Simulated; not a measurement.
# BaThO3 (Pm-3m): a soft mode frozen in, part 2 of 3

Which phase does BaThO3 (Pm-3m) fall into along its unstable mode, and how much energy does it gain?

DFT PBEsol, scalar-relativistic, plane waves, PAW.

So far, highest frequency on the path or at a solved wavevector (cm⁻¹): step 2 (response at finite wavevector) 813. Also lowest frequency on the path (cm⁻¹): step 2 -208.

The database entry behind the starting cell is an old determination (1934), so it need not match the best structure at ambient conditions.

### Step 4. The mode frozen in, largest atomic shift 0.6 Å

The atoms are moved along the unstable eigenvector, the largest shift by 0.6 Å, with the cell fixed.

Contents of input.yaml:

```yaml
crystal:
  lattice:
    - [4.48, 4.48, 0.0]
    - [4.48, 0.0, 4.48]
    - [4.48, 0.0, -4.48]
  atoms:
    - { symbol: Ba, position: [0.0, 0.0, 0.0] }
    - { symbol: Ba, position: [0.0, 0.5, 0.5] }
    - { symbol: Th, position: [0.5, 0.25, 0.75] }
    - { symbol: Th, position: [0.5, 0.75, 0.25] }
    - { symbol: O, position: [0.5947018011, -0.0947018011, -0.0947018011] }
    - { symbol: O, position: [0.4052981989, 0.5947018011, 0.5947018011] }
    - { symbol: O, position: [0.5, 0.0473509005, 0.4526490995] }
    - { symbol: O, position: [0.5, 0.4526490995, 0.0473509005] }
    - { symbol: O, position: [0.0, 0.4526490995, 0.0473509005] }
    - { symbol: O, position: [0.0, 0.0473509005, 0.4526490995] }
kpoints:
  mp_grid: { grid: [6, 6, 6] }
hamiltonian:
  xc: pbesol
scf:
  occupations: { method: gaussian, width: 0.02 }
output:
  forces: true
  stress: true
  eigenvalues: true
```

Launch:

```
dft run input.yaml --threads 8 --pin off --max-ram 16384MiB --backend cpu --events-out ev --progress --plain --runs-dir out
```

Numbers of over 12 decimals in the logs are rounded to 6 here.

The log of the run:

```text
[...]
Crystal: 10 atoms, lattice volume = 179.831 Å³
Basis set: ecut = 420 eV, 3527 PW (Γ), exchange–correlation on 90×90×90 points (8 copies of the dense FFT grid, shifted against one another)
Bands: 50, of which v1, the nominal top of the filled ones, is band 40 counted from 1 (39 counted from 0)
Symmetry: 8 space group operations
[...]
k-points: 46 of 216
[...]
k-point 0: bands = [... 36 lower, 8.5773, 9.3985, 9.4574, 9.6716, 13.0888, 13.5243, 13.8873, 13.9841, ... 5 higher]
  k-point 1: bands = [... 36 lower, 8.5337, 9.2445, 9.2824, 9.4759, 13.3769, 13.6419, 13.9690, 13.9763, ... 5 higher]
  k-point 2: bands = [... 36 lower, 8.4580, 8.8281, 8.8790, 9.0628, 13.8223, 13.9758, 14.0196, 14.1835, ... 5 higher]
  k-point 45: bands = [... 36 lower, 8.4678, 8.8460, 9.2899, 9.3255, 14.3479, 14.3481, 14.5867, 14.6592, ... 5 higher]
[key lines of the parts left out:]
SCF converged after 8 iterations
Free energy (F): -41221.073002 eV
Fermi energy:    11.380198 eV
P = ⅓ Tr σ = 0.7128 GPa (7.128 kbar)
```

Wall time 4.9 s (8 threads of Arm Neoverse V1, shared host); peak memory 0.86 GiB; 37 s of CPU time.

This step gave:

| Quantity | Value |
| --- | --- |
| pressure | 0.7128 GPa |
| gap on the k-mesh | 3.417 eV |
| energy from the undistorted cell | -104.6 meV/atom |

The energy, extrapolated to zero smearing, is -104.64 meV/atom against the undistorted cell.

The run ends at a pressure of 0.71 GPa, with forces up to 0.43 eV/Å.

### Step 5. Energy along the mode, all amplitudes (two of the runs are shown above)

An imaginary frequency means negative curvature, so the energy should fall and then rise again as anharmonic terms take over.

This step gave:

| Property | Result |
| --- | --- |
| depth at the lowest point sampled | 104.6 meV/atom |
| largest atomic shift at that point | 0.6 Å |

The energy from the parent by largest atomic shift:

| largest atomic shift (Å) | energy from the parent (meV/atom) |
| --- | --- |
| 0.000 | 0 |
| 0.040 | -0.815 |
| 0.080 | -3.24 |
| 0.140 | -9.76 |
| 0.220 | -23.2 |
| 0.320 | -45.5 |
| 0.450 | -77.5 |
| 0.600 | -105 |

Displacement at unit largest shift by atom:

| atom | x (Å) | y (Å) | z (Å) | size |
| --- | --- | --- | --- | --- |
| Ba1 | 0.000 | 0.000 | 0.000 | 0.000 |
| Ba2 | 0.000 | 0.000 | 0.000 | 0.000 |
| Th3 | 0.000 | 0.000 | 0.000 | 0.000 |
| Th4 | 0.000 | 0.000 | 0.000 | 0.000 |
| O5 | -0.707 | 0.707 | 0.000 | 1.000 |
| O6 | 0.707 | -0.707 | 0.000 | 1.000 |
| O7 | 0.000 | 0.000 | 0.707 | 0.707 |
| O8 | 0.000 | 0.000 | -0.707 | 0.707 |
| O9 | 0.000 | 0.000 | -0.707 | 0.707 |
| O10 | 0.000 | 0.000 | 0.707 | 0.707 |

The lowest of the steps tried is the last one, at 0.6 Å, 105 meV/atom below the parent; the bottom of the well need not coincide with a step.

### Step 6. Relaxation from the frozen mode

Starting from the lowest point found, the atoms and the shape of the cell are let go at fixed volume.

input.yaml, as its differences from that of step 4:

```diff
@@ -21,3 +21,3 @@
 scf:
-  occupations: { method: gaussian, width: 0.02 }
+  occupations: { method: fixed }
 output:
@@ -26 +26,10 @@
   eigenvalues: true
+  write_density: true
+  write_potential: true
+  elf: true
+  volumetric_format: npy
+relax:
+  adjacent_minimum: "off"
+  f_tol: 0.002
+  max_steps: 120
+  cell: { stress_tol: 0.03, fix: [volume] }
```

The log of the run:

```text
[...]
Crystal: 10 atoms, lattice volume = 179.831 Å³
Basis set: ecut = 420 eV, 3527 PW (Γ), exchange–correlation on 90×90×90 points (8 copies of the dense FFT grid, shifted against one another)
Bands: 50, of which v1, the nominal top of the filled ones, is band 40 counted from 1 (39 counted from 0)
Symmetry: 8 space group operations
[...]
k-points: 46 of 216
[...]
SCF iter   1: F=—  HF=-41221.160397 eV  |F-HF|=—  |Δ(HF+E_count)|=         —  Δρ=1.58e-2  dr2=4.05e-1  ethr=1.77e-3  ⟨swp⟩=7.4  Hψ=10119  notcnv=0  defer=332
[...]
SCF iter   8: F=-41221.073002 eV  HF=-41221.073002 eV  |F-HF|=6.14e-9  |Δ(HF+E_count)|=   1.87e-7  Δρ=1.77e-6  dr2=7.02e-9  ethr=1.25e-10  ⟨swp⟩=25.1  Hψ=24678  notcnv=0
SCF 1 converged in 8 iterations: F = -41221.073002 eV  dr2 = 7.02e-9
[...]
relax step   1: F+E_penalty+E_count = -41221.07300197 eV  Δ(F+E_penalty+E_count) = +0.000e0 eV  max|allowed force component| = 3.110e-1 eV/Å  Δτ_max = 0.0000 Å  P = +0.713 GPa  Ω = 179.831 Å³  fix = [volume]  reactions: volume +0.713 GPa  (8 SCF iters, dr2 threshold 1.00e-7 eV, accepted)
Basis set: ecut = 420 eV, 3511 PW (Γ), exchange–correlation on 90×90×90 points (8 copies of the dense FFT grid, shifted against one another)
[...]
iter 1 solved again at ethr=8.14e-4 eV; its pass at ethr=3.10e-3 eV (dr2=6.51e-1 eV) is discarded
[...]
SCF iter   8: F=-41221.137448 eV  HF=-41221.137448 eV  |F-HF|=4.74e-8  |Δ(HF+E_count)|=   1.54e-6  Δρ=5.63e-6  dr2=7.38e-8  ethr=1.25e-9  ⟨swp⟩=27.8  Hψ=27211  notcnv=0
SCF 2 converged in 8 iterations: F = -41221.137448 eV  dr2 = 7.38e-8
  Residual-converged pass: ⟨swp⟩=1.0  Hψ=2487  notcnv=0  max |occ|·‖R‖ = 7.0e-9 eV (tolerance 1.0e-8 eV)  dr2=7.38e-8  dr2_onsite=1.37e-9  max |Δocc| = 0.0e0
relax step   2: F+E_penalty+E_count = -41221.13744827 eV  Δ(F+E_penalty+E_count) = -6.445e-2 eV  max|allowed force component| = 4.352e-1 eV/Å  Δτ_max = 0.1963 Å  P = -0.502 GPa  Ω = 179.831 Å³  energy of the carried Pulay correction = -8.355e-17 eV  fix = [volume]  reactions: volume -0.502 GPa  (8 SCF iters, dr2 threshold 1.00e-6 eV, accepted)
Basis set: ecut = 420 eV, 3495 PW (Γ), exchange–correlation on 90×90×90 points (8 copies of the dense FFT grid, shifted against one another)
[...]
SCF iter   7: F=-41221.180619 eV  HF=-41221.180619 eV  |F-HF|=2.57e-7  |Δ(HF+E_count)|=   1.06e-6  Δρ=2.10e-5  dr2=7.16e-7  ethr=1.25e-9  ⟨swp⟩=24.1  Hψ=27383  notcnv=0
SCF 3 converged in 7 iterations: F = -41221.180619 eV  dr2 = 7.16e-7
relax step   3: F+E_penalty+E_count = -41221.18061856 eV  Δ(F+E_penalty+E_count) = -4.317e-2 eV  max|allowed force component| = 2.497e-1 eV/Å  Δτ_max = 0.1031 Å  P = -0.885 GPa  Ω = 179.831 Å³  energy of the carried Pulay correction = +1.671e-16 eV  fix = [volume]  reactions: volume -0.885 GPa  (7 SCF iters, dr2 threshold 1.00e-6 eV, accepted)
[...]
relax step   4: F+E_penalty+E_count = -41221.21013739 eV  Δ(F+E_penalty+E_count) = -2.952e-2 eV  max|allowed force component| = 3.239e-2 eV/Å  Δτ_max = 0.0495 Å  P = -0.532 GPa  Ω = 179.831 Å³  energy of the carried Pulay correction = -8.355e-17 eV  fix = [volume]  reactions: volume -0.532 GPa  (6 SCF iters, dr2 threshold 1.00e-6 eV, accepted)
[...]
relax step   5: F+E_penalty+E_count = -41221.21094798 eV  Δ(F+E_penalty+E_count) = -8.106e-4 eV  max|allowed force component| = 1.126e-2 eV/Å  Δτ_max = 0.0068 Å  P = -0.615 GPa  Ω = 179.831 Å³  fix = [volume]  reactions: volume -0.615 GPa  (6 SCF iters, dr2 threshold 1.05e-7 eV, accepted)
[...]
relax step   6: F+E_penalty+E_count = -41221.21101580 eV  Δ(F+E_penalty+E_count) = -6.782e-5 eV  max|allowed force component| = 3.919e-3 eV/Å  Δτ_max = 0.0031 Å  P = -0.648 GPa  Ω = 179.831 Å³  fix = [volume]  reactions: volume -0.648 GPa  (7 SCF iters, dr2 threshold 7.92e-9 eV, accepted)
[...]
relax step   7: F+E_penalty+E_count = -41221.21102474 eV  Δ(F+E_penalty+E_count) = -8.937e-6 eV  max|allowed force component| = 9.313e-5 eV/Å  Δτ_max = 0.0006 Å  P = -0.641 GPa  Ω = 179.831 Å³  energy of the carried Pulay correction = +1.671e-16 eV  fix = [volume]  reactions: volume -0.641 GPa  (5 SCF iters, dr2 threshold 9.60e-10 eV, accepted)
[...]
SCF iter   6: F=-41221.211491 eV  HF=-41221.211491 eV  |F-HF|=7.28e-12  |Δ(HF+E_count)|=  7.28e-11  Δρ=3.37e-8  dr2=2.52e-12  ethr=1.00e-12  ⟨swp⟩=20.9  Hψ=19126  notcnv=0
SCF 8 converged in 6 iterations: F = -41221.211491 eV  dr2 = 2.52e-12
relax step   8: F+E_penalty+E_count = -41221.21149073 eV  Δ(F+E_penalty+E_count) = -4.660e-4 eV  max|allowed force component| = 1.685e-4 eV/Å  Δτ_max = 0.0000 Å  P = -0.647 GPa  Ω = 179.831 Å³  fix = [volume]  reactions: volume -0.647 GPa  stress off target by 2.92e-2 GPa on what of the cell is left free  SCF on the basis re-selected at this cell (its energy is not comparable with the rows above)  (6 SCF iters)
basis re-selected at this cell: Δ(F+E_penalty+E_count) = -4.660e-4 eV, ΔP = -0.006 GPa vs the last step (what re-selecting the basis moved, of the pressure what is left beyond the Pulay correction that the steps carried, after the strain that the cell walked since its last selection, with what the two solves' SCF thresholds leave and, on support functions, any second-order correction that the steps lacked; it is no m [...]
SCF converged after 6 iterations
Free energy (F): -41221.211491 eV
[...]
Internal energy: -41221.211491 eV  (E = F + TS)
E sigma→0 (E₀):  -41221.211491 eV
Fermi energy:    9.449778 eV
[...]
--- Forces (eV/Å), atoms counted from 1 ---
  atom   1  Ba    -0.00005568     0.00005568     0.00000000
  atom   2  Ba     0.00005568    -0.00005568     0.00000000
  atom   3  Th    -0.00000000     0.00000000    -0.00000000
  atom   4  Th    -0.00000000     0.00000000     0.00000000
  atom   5  O     -0.00016854     0.00016854     0.00000000
  atom   6  O      0.00016854    -0.00016854     0.00000000
  atom   7  O      0.00000000     0.00000000    -0.00014681
  atom   8  O     -0.00000000     0.00000000     0.00014681
  atom   9  O      0.00000000     0.00000000     0.00014681
  atom  10  O      0.00000000     0.00000000    -0.00014681
  max |Σ_I F_I| component: 1.73e-18 eV/Å
--- Stress (GPa, compression-positive) ---
       -0.632726      -0.007051       0.000000
       -0.007051      -0.632726       0.000000
        0.000000       0.000000      -0.676488
  P = ⅓ Tr σ = -0.6473 GPa (-6.473 kbar)
--- Band table (eV; the first three rows and the last of 46) ---
  k-point 0: bands = [... 36 lower, 8.3355, 9.1670, 9.3547, 9.4498, 13.0216, 13.6131, 13.9564, 13.9718, ... 6 higher]
  k-point 1: bands = [... 36 lower, 8.3629, 9.0439, 9.1919, 9.3013, 13.2831, 13.7291, 13.9130, 14.0611, ... 6 higher]
  k-point 2: bands = [... 36 lower, 8.4015, 8.7806, 8.7993, 9.0296, 13.7085, 13.9540, 14.0592, 14.0718, ... 6 higher]
  k-point 45: bands = [... 36 lower, 8.4683, 8.8130, 9.0528, 9.0646, 14.1952, 14.2003, 14.4251, 14.5368, ... 6 higher]
--- Relaxed structure (7 steps of the walk, 7 accepted, 1 SCFs on fresh bases) ---
  F+E_penalty+E_count = -41221.21149073 eV   max|allowed force component| = 1.685e-4 eV/Å   (the final SCF, on the basis selected at the relaxed cell)
  cell:  # Å, volume = 179.8308 Å³
    - [4.480289, 4.480289, 0.0]
    - [4.490740, -0.010451, 4.458621]
    - [4.490740, -0.010451, -4.458621]
  atoms:
    - { symbol: Ba, position: [-0.017052, 0.017052, 0.017052] }
    - { symbol: Ba, position: [0.017052, 0.482948, 0.482948] }
    - { symbol: Th, position: [0.5, 0.25, 0.75] }
    - { symbol: Th, position: [0.5, 0.75, 0.25] }
    - { symbol: O, position: [0.603049, -0.103049, -0.103049] }
    - { symbol: O, position: [0.396951, 0.603049, 0.603049] }
    - { symbol: O, position: [0.5, 0.059641, 0.440359] }
    - { symbol: O, position: [0.5, 0.440359, 0.059641] }
    - { symbol: O, position: [4.336808689942018e-19, 0.440359, 0.059641] }
    - { symbol: O, position: [4.336808689942018e-19, 0.059641, 0.440359] }
```

Run time: 42 s. Hardware: 8 threads; peak memory 0.94 GiB.

The steps of the relaxation:

| step | energy less that of the first step (eV) | largest force component (eV/Å) | pressure (GPa) | volume (Å³) |
| --- | --- | --- | --- | --- |
| 1 | 0.0000 | 0.3110 | 0.71 | 179.83 |
| 2 | -0.0644 | 0.4352 | -0.50 | 179.83 |
| 3 | -0.1076 | 0.2497 | -0.88 | 179.83 |
| 4 | -0.1371 | 0.0324 | -0.53 | 179.83 |
| 5 | -0.1379 | 0.0113 | -0.61 | 179.83 |
| 6 | -0.1380 | 0.0039 | -0.65 | 179.83 |
| 7 | -0.1380 | 0.0001 | -0.64 | 179.83 |
| 8* | -0.1385 | 0.0002 | -0.65 | 179.83 |

Relaxation steps marked * repeat the geometry before them on a plane-wave basis chosen anew for their cell, so energy and pressure can jump there.

Forces are held to the 8 operations that the run works with; a distortion that breaks them can't arise in this run.

| conventional cell, symmetrised | before | after | change |
| --- | --- | --- | --- |
| a (Å) | 6.336 | 6.336 | +0.0 % |
| b (Å) | 8.960 | 8.917 | -0.5 % |
| c (Å) | 6.336 | 6.366 | +0.5 % |
| volume (Å³/atom) | 17.98 | 17.98 | +0.0 % |

The atoms that moved most (Å, as changes of fractional coordinates times the final cell):

| atom | dx | dy | dz | length |
| --- | --- | --- | --- | --- |
| O8 | 0.000 | 0.000 | -0.110 | 0.110 |
| O7 | 0.000 | 0.000 | 0.110 | 0.110 |
| O9 | 0.000 | 0.000 | -0.110 | 0.110 |
| O10 | 0.000 | 0.000 | 0.110 | 0.110 |
| Ba2 | -0.077 | 0.077 | 0.000 | 0.109 |
| Ba1 | 0.077 | -0.077 | 0.000 | 0.109 |
| O6 | 0.038 | -0.038 | 0.000 | 0.053 |
| O5 | -0.038 | 0.038 | 0.000 | 0.053 |

Numbers from this step:

| Item | Value |
| --- | --- |
| pressure | -0.6473 GPa |
| gap on the k-mesh | 3.572 eV |

Valence density in the bc plane of the conventional cell at fractional x = 0.000, with atoms of Ba and Th and O within 0.2 Å of it. It is the smooth field of the valence electrons, not physical close to the nuclei.

Ten steps, logarithmic in the rise over the least value, from '0' (0.0 e/Å³) to '9' (6.5 e/Å³), each cell a mean:
```
0024654564200013565665310
0014566654100002456654200
0112456542110001234432100
1111233321111000123321001
2211111111122211245542112
5431000011345543478864345
6653111113566664589985466
5664334334665665579975566
5665567655665565446544565
6664699864666665322223566
6644699964466653111111356
4323477742234432100001234
1111244421111211111111112
0001233321000111234432111
0002455542000012456654210
0014566653100013565565310
0024654664200013664466310
```
Columns run along b (8.9 Å), rows up along c (6.4 Å), edges of the conventional cell, whose origin can differ from the input's. Atoms in or near the plane, at fractional coordinates: Ba at (0.75, 0.02), Ba at (0.25, 0.98), Th at (0.00, 0.50), Th at (0.50, 0.50), O at (0.25, 0.40), O at (0.75, 0.60).

Electrostatic potential energy in the bc plane of the conventional cell at fractional x = 0.000, with atoms of Ba and Th and O within 0.2 Å of it. With pseudopotentials it is smooth inside the atoms' cores, unlike the true potential.

Ten even steps from '0' (-69 eV) to '9' (13 eV), each cell a mean:
```
9997544457999998754457899
9998654568999999865568999
9999876789999999988889999
9999998999999999999999999
9999999999999999999999999
6789999999876789975579987
2478999998632258963369852
0048999998400026975579620
0048986898300016999998610
0158853588510037999999730
4589853589754578999999864
8899976799988899999999988
9999999999999999999999999
9999999999999999988889999
9999877789999999865568999
9998655568999998654457899
9997544457999998644446899
```
Columns run along b (8.9 Å; values clipped at the 3rd and 97th percentile), rows up along c (6.4 Å), edges of the conventional cell, whose origin can differ from the input's. Atoms in or near the plane, at fractional coordinates: Ba at (0.75, 0.02), Ba at (0.25, 0.98), Th at (0.00, 0.50), Th at (0.50, 0.50), O at (0.25, 0.40), O at (0.75, 0.60).

ELF in the bc plane of the conventional cell at fractional x = 0.000, with atoms of Ba and Th and O within 0.2 Å of it. It is the smooth field of the valence electrons, not physical close to the nuclei.

Ten even steps from '_' (0.01) to '@' (0.88), each cell a mean:
```
____--%%@@--__--@@%%--______..**@@%%--==%%@@**..__
____..**@@%%**%%@@++..________--%%@@@@@@@@%%--____
______::##@@@@@@**::____________::==++++==::______
________::++**++::______________....::::....______
....__________________......__..==##%%%%##--..__..
##++::______________--++####==::++@@%%%%@@++::==##
%%@@##::__::--::__--##@@%%@@%%==++%%****%%++==%%@@
..**%%==::**##++::==%%**..--##++==%%%%%%%%==++##--
__==##==++%%@@%%++==##--__..##**--**%%%%**--####..
++####==##%%**%%##==####++**@@**..::++++::::**@@**
@@%%==--%%%%++%%%%--++%%@@%%##--____....____--##%%
==--..--##@@@@@@##::..====--::________________::--
______..--++++++--..______________..::::..________
________..::::::..______________::**%%%%**::______
______--**%%%%%%**--__________..**@@@@@@@@**..____
____::##@@%%##%%@@##::________==@@%%====%%%%==____
____==@@@@--__==@@@@==______..**@@**____**@@**..__
```
Columns run along b (8.9 Å), rows up along c (6.4 Å), edges of the conventional cell, whose origin can differ from the input's. Atoms in or near the plane, at fractional coordinates: Ba at (0.75, 0.02), Ba at (0.25, 0.98), Th at (0.00, 0.50), Th at (0.50, 0.50), O at (0.25, 0.40), O at (0.75, 0.60).

The distorted start has space group Imma; the relaxation ends in Imma.

### Step 7. The new phase in its own primitive cell

The relaxed structure is symmetrised, reduced to its primitive cell and relaxed tightly, as its phonons need.

Contents of input.yaml:

```yaml
crystal:
  lattice:
    - [-3.1680427086, 4.4586208449, 3.1828229178]
    - [3.1680427086, -4.4586208449, 3.1828229178]
    - [3.1680427086, 4.4586208449, -3.1828229178]
  atoms:
    - { symbol: Ba, position: [0.7670523262, 0.0170523262, 0.75] }
    - { symbol: Ba, position: [0.2329476738, 0.9829476738, 0.25] }
    - { symbol: Th, position: [0.5, 0.5, 0.0] }
    - { symbol: Th, position: [0.0, 0.5, 0.5] }
    - { symbol: O, position: [0.6469514887, 0.3969514887, 0.25] }
    - { symbol: O, position: [0.3530485113, 0.6030485113, 0.75] }
    - { symbol: O, position: [0.1903586659, 0.5, 0.1903586659] }
    - { symbol: O, position: [0.8096413341, 0.5, 0.8096413341] }
    - { symbol: O, position: [0.8096413341, 0.0, 0.3096413341] }
    - { symbol: O, position: [0.1903586659, 0.0, 0.6903586659] }
kpoints:
  mp_grid: { grid: [6, 6, 6] }
hamiltonian:
  xc: pbesol
scf:
  occupations: { method: fixed }
output:
  forces: true
  stress: true
  eigenvalues: true
relax:
  adjacent_minimum: "off"
  f_tol: 0.001
  max_steps: 60
  cell: { stress_tol: 0.01, fix: [volume] }
```

The log of the run:

```text
[...]
Crystal: 10 atoms, lattice volume = 179.831 Å³
Basis set: ecut = 420 eV, 3503 PW (Γ), exchange–correlation on 90×90×90 points (8 copies of the dense FFT grid, shifted against one another)
Bands: 50, of which v1, the nominal top of the filled ones, is band 40 counted from 1 (39 counted from 0)
Symmetry: 8 space group operations
[...]
k-points: 46 of 216
[...]
- { symbol: Th, position: [0.500000, 0.500000, 0] }
    - { symbol: Th, position: [0, 0.5, 0.5] }
    - { symbol: O, position: [0.646902, 0.396902, 0.250000] }
    - { symbol: O, position: [0.353098, 0.603098, 0.75] }
    - { symbol: O, position: [0.190370, 0.5, 0.190370] }
    - { symbol: O, position: [0.809630, 0.5, 0.809630] }
    - { symbol: O, position: [0.809630, 5.551115123125783e-17, 0.309630] }
    - { symbol: O, position: [0.190370, 0.0, 0.690370] }
[key lines of the parts left out:]
SCF converged after 5 iterations
Free energy (F): -41221.211504 eV
Fermi energy:    9.449498 eV
P = ⅓ Tr σ = -0.6510 GPa (-6.510 kbar)
```

It took 29 s on 8 threads; peak memory 0.89 GiB.

Little changed from the start: no atom moved by 0.005 Å and no cell edge by 0.1 %.

This step gave:

| Quantity | Value |
| --- | --- |
| pressure | -0.6510 GPa |
| direct gap on mesh | 3.572 eV |

The largest force component left is 0.040 meV/Å. The volume is held at 17.98 Å³/atom, so a pressure of -0.65 GPa remains at this level.

[end of part 2 of 3]

[Logs are printed without paths, hosts, clocks, repeated set-up lines and the standing remarks that a program may print on its own settings, such as how far it seeks lower states.]

[Hosts, paths, dates, database ids (printed as entryN), source tags and the programs' standing remarks are cut or masked in the printed files.]
